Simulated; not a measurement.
# ScSi with a Sc vacancy: unfolded bands, part 2 of 2

How much of the parent's band structure survives the defect in ScSi with a Sc vacancy?

DFT, PBEsol, plane-wave PAW, default files, scalar-relativistic.

So far. Step 2 (The host crystal): At -2.8 GPa the cell is away from the equilibrium volume of this level: left free, it would shrink.

## (4) Unfolding onto the small cell (continued)

Share of each shell in the spectrum's area (%), by photon energy:

| shell | 21.2 eV | 150 eV | 1486.7 eV | 2984.3 eV | 8047.8 eV |
| --- | --- | --- | --- | --- | --- |
| Sc 4s | 0.8 | 0.4 | 1.1 | 1.9 | 4.3 |
| Sc 3p | 0.0 | 70.5 | 86.1 | 82.4 | 70.9 |
| Sc 3d | 87.2 | 15.7 | 1.0 | 0.4 | 0.1 |
| Si 3s | 3.8 | 4.7 | 8.9 | 13.1 | 23.2 |
| Si 3p | 8.1 | 8.5 | 2.9 | 2.1 | 1.3 |

Cross sections used, in Mb an electron:

| shell | 21.2 eV | 150 eV | 1486.7 eV | 2984.3 eV | 8047.8 eV |
| --- | --- | --- | --- | --- | --- |
| Sc 4s | 0.085 | 0.012 | 2.0e-4 | 4.4e-5 | 4.0e-6 |
| Sc 3p | - | 0.17 | 0.0015 | 1.9e-4 | 7.2e-6 |
| Sc 3d | 3.1 | 0.12 | 5.7e-5 | 3.3e-6 | 4.6e-8 |
| Si 3s | 0.13 | 0.041 | 5.3e-4 | 1.0e-4 | 7.1e-6 |
| Si 3p | 0.15 | 0.034 | 8.8e-5 | 8.8e-6 | 2.4e-7 |

States with weight above 0.08 nearest the zero at Γ of the zone, within the window kept, -8.7 to 2.5 eV (levels that the program groups as degenerate share a row):

| E (eV) | weight, total |
| --- | --- |
| -1.33 | 0.87 |
| -1.26 | 0.10 |
| -0.83 | 0.87 |
| 0.28 | 0.66 |
| 0.53 | 0.50 |
| 0.68 | 0.11 |
| 0.87 | 0.39 |
| 1.31 | 0.25 |
| 1.41 | 0.19 |
| 1.52 | 0.20 |

States with weight above 0.08 nearest the zero at Y of the zone, within the window kept, -8.7 to 2.5 eV (levels that the program groups as degenerate share a row):

| E (eV) | weight, total |
| --- | --- |
| -1.52 | 0.58 |
| -1.48 | 0.52 |
| -1.11 | 0.35 |
| -0.79 | 0.86 |
| -0.52 | 0.11 |
| -0.25 | 0.16 |
| -0.08 | 0.79 |
| 0.74 | 0.16 |
| 1.02 | 0.22 |
| 1.53 | 0.46 |

States with weight above 0.08 nearest the zero at C0 of the zone, within the window kept, -8.7 to 2.5 eV (levels that the program groups as degenerate share a row):

| E (eV) | weight, total |
| --- | --- |
| -1.57 | 0.16 |
| -1.41 | 0.75 |
| -1.39 | 0.09 |
| 0.06 | 0.12 |
| 0.33 | 0.08 |
| 0.84 | 0.79 |
| 0.97 | 0.65 |
| 1.17 | 0.47 |
| 1.50 | 0.20 |
| 1.59 | 0.60 |

States with weight above 0.08 nearest the zero at Σ0 of the zone, within the window kept, -8.7 to 2.5 eV (levels that the program groups as degenerate share a row):

| E (eV) | weight, total |
| --- | --- |
| -1.57 | 0.16 |
| -1.41 | 0.75 |
| -1.39 | 0.09 |
| 0.06 | 0.12 |
| 0.33 | 0.08 |
| 0.84 | 0.79 |
| 0.97 | 0.65 |
| 1.17 | 0.47 |
| 1.50 | 0.20 |
| 1.59 | 0.60 |

The largest force component on a free atom is 0.013 eV/Å, so the atoms are at rest for these settings too. At the Fermi level the DOS is 9.91 states/eV a cell, and on the broadened curves Sc 3d holds 73 % of the total there.

## (5) Other settings

This step: DFT, PBEsol, plane-wave PAW, default files, scalar-relativistic; changed: basis.ecutwfc = "300 eV".

Other settings are tried.

Contents of input.yaml:

```yaml
crystal:
  lattice:
    - [-1.9969585645, 4.9534918553, -3.66744889]
    - [-1.9969585645, 4.9534918553, 3.66744889]
    - [5.9908756935, 4.9534918553, 0.0]
  atoms:
    - { symbol: Sc, position: [0.9791833251, 0.228959001, 0.0703972488] }
    - { symbol: Sc, position: [0.2271876912, 0.4780104983, 0.5679905453] }
    - { symbol: Sc, position: [0.478959001, 0.7291833251, 0.0703972488] }
    - { symbol: Sc, position: [0.7280104983, 0.9771876912, 0.5679905453] }
    - { symbol: Sc, position: [0.270295693, 0.020295693, 0.4308449638] }
    - { symbol: Sc, position: [0.5187768646, 0.2687768646, 0.9338765429] }
    - { symbol: Sc, position: [0.0240402878, 0.7740402878, 0.9254943455] }
    - { symbol: Si, position: [0.1844653399, 0.4412005034, 0.2150266482] }
    - { symbol: Si, position: [0.4485654655, 0.6891861837, 0.704933304] }
    - { symbol: Si, position: [0.6912005034, 0.9344653399, 0.2150266482] }
    - { symbol: Si, position: [0.9391861837, 0.1985654655, 0.704933304] }
    - { symbol: Si, position: [0.0618307933, 0.8118307933, 0.2896936381] }
    - { symbol: Si, position: [0.3090612139, 0.0590612139, 0.7928476309] }
    - { symbol: Si, position: [0.5575066682, 0.3075066682, 0.2870590444] }
    - { symbol: Si, position: [0.8111357438, 0.5611357438, 0.7930918569] }
kpoints:
  mp_grid: { grid: [6, 6, 4] }
scf:
  occupations: { method: fermi_dirac, width: 0.05 }
  n_extra_bands: 17
hamiltonian:
  xc: pbesol
  pseudopotentials: { kind: paw }
output:
  forces: true
  stress: true
  eigenstates:
    kpoints:
      - [0.0, 0.0, 0.0]
      - [0.25, 0.25, 0.25]
      - [0.5, 0.5, 0.5]
      - [0.3953155, 0.3953155, -0.1859465]
      - [0.290631, 0.290631, 0.128107]
      - [-0.21797325, -0.21797325, -0.34608025]
      # [... 10 more points ...]
      - [-0.1046845, -0.1046845, -0.1859465]
      - [0.0, 0.0, 0.5]
    e_range: [-9.0, 4.0]
    unfold: { supercell_matrix: [[-1, 0, -1], [-1, 0, 1], [1, 2, 0]] }
basis:
  ecutwfc: "300 eV"
```

Started as:

```console
> dft run input.yaml --threads 4 --pin off --max-ram 12288MiB --backend cpu --events-out ev --progress --plain --runs-dir out
```

Run time: 28 s. Hardware: 4 threads of Intel Xeon Platinum 8259CL at 2.50GHz (Skylake/Cascade Lake), shared host; peak memory 0.84 GiB; 1.8 min of CPU time.

Residual by cycle:

cycle, log10 residual and a bar from the least value:
```
        1       -1.3 ##############################
        2       -1.7 ############################
        3       -3.0 ######################
        4       -4.0 ##################
        5       -4.7 ###############
        6       -5.6 ###########
        7       -6.7 ######
        8       -8.0
```

The run finished with changed settings (basis.ecutwfc = "300 eV"); it serves as a test.

Side by side:

| quantity | this run | sound run | difference |
| --- | --- | --- | --- |
| free energy (eV) | -19762.05 | -19762.38 | 0.336 |
| energy at zero smearing (eV) | -19762.01 | -19762.34 | 0.336 |
| smearing term TS (eV) | 0.080270 | 0.080293 | -2.3e-5 |
| Fermi energy (eV) | 9.1880 | 9.1856 | 0.00237 |
| gap by band count (eV) | -0.60005 | -0.59953 | -5.2e-4 |
| pressure (GPa) | -2.9860 | -2.9993 | 0.0133 |

## (6) Outcome

```
least gap of the main run, on its meshes and path                                                       : under 0.05 eV or none
weight of the stored levels near the edges (6 eV each way at most) held by levels of under half a state : 37 %, in 22.3 levels a point
strongest listed peak within 13 eV of the zero, at 1486.7 eV                                            : 9.8 eV binding, mostly Si 3s
strongest listed peak within 13 eV of the zero, at 21.2 eV                                              : 0.5 eV binding, mostly Sc 3d
Sc 3d centre of the filled part                                                                         : -2.18 eV (2.0 states an atom)
```

In ScSi with a Sc vacancy, 26 % of the unfolded weight of the stored levels near the edges (6 eV each way at most) lies in levels of weight 0.8 or more, which follow one band of the small cell, and 37 % in levels under 0.5; close or degenerate levels can share a band's weight without a visible splitting, and the cell has no clear gap on its mesh. At 21.2 eV the valence spectrum has its highest listed peaks within 10.8 eV at 0.5 eV (Sc 3d) and 1.8 eV (Sc 3d). At 1486.7 eV the valence spectrum has its highest listed peaks within 13 eV at 2.0 eV (Si 3p), 3.1 eV (mixed, Si 3p leading), 6.2 eV (Si 3s), 8.0 eV (Si 3s) and 9.8 eV (Si 3s), and the deeper Sc 3p line at 27.8 eV is higher still (without the spin–orbit splitting that a measurement shows). The shell named is the one with most of the intensity, cross sections included, not always the one with most states there. In the main run, from 1486.7 eV towards hard X-rays the Si 3s share grows by 14 points, as its cross section falls more slowly with photon energy than those of the shells it gains on. The structure comes from a computed Materials Project entry, not from a measurement. Point labels of the unfolded spectra are those of the small cell's ideal zone; band tables of other cells use their own zones, and a strained cell shifts the points a little. One cell of 15 atoms and one direction of each star were sampled; over many such cells the split levels would merge into broadened bands.

[Logs are printed without paths, hosts, clocks, repeated set-up lines and the standing remarks that a program may print on its own settings, such as how far it seeks lower states.]

[Hosts, paths, dates, database ids (printed as entryN), source tags and the programs' standing remarks are cut or masked in the printed files.]

[Maps of the electrostatic potential energy from the program leave out the sawtooth potential of an applied field or a dipole correction, so their vacuum need not be flat; work functions include it.]
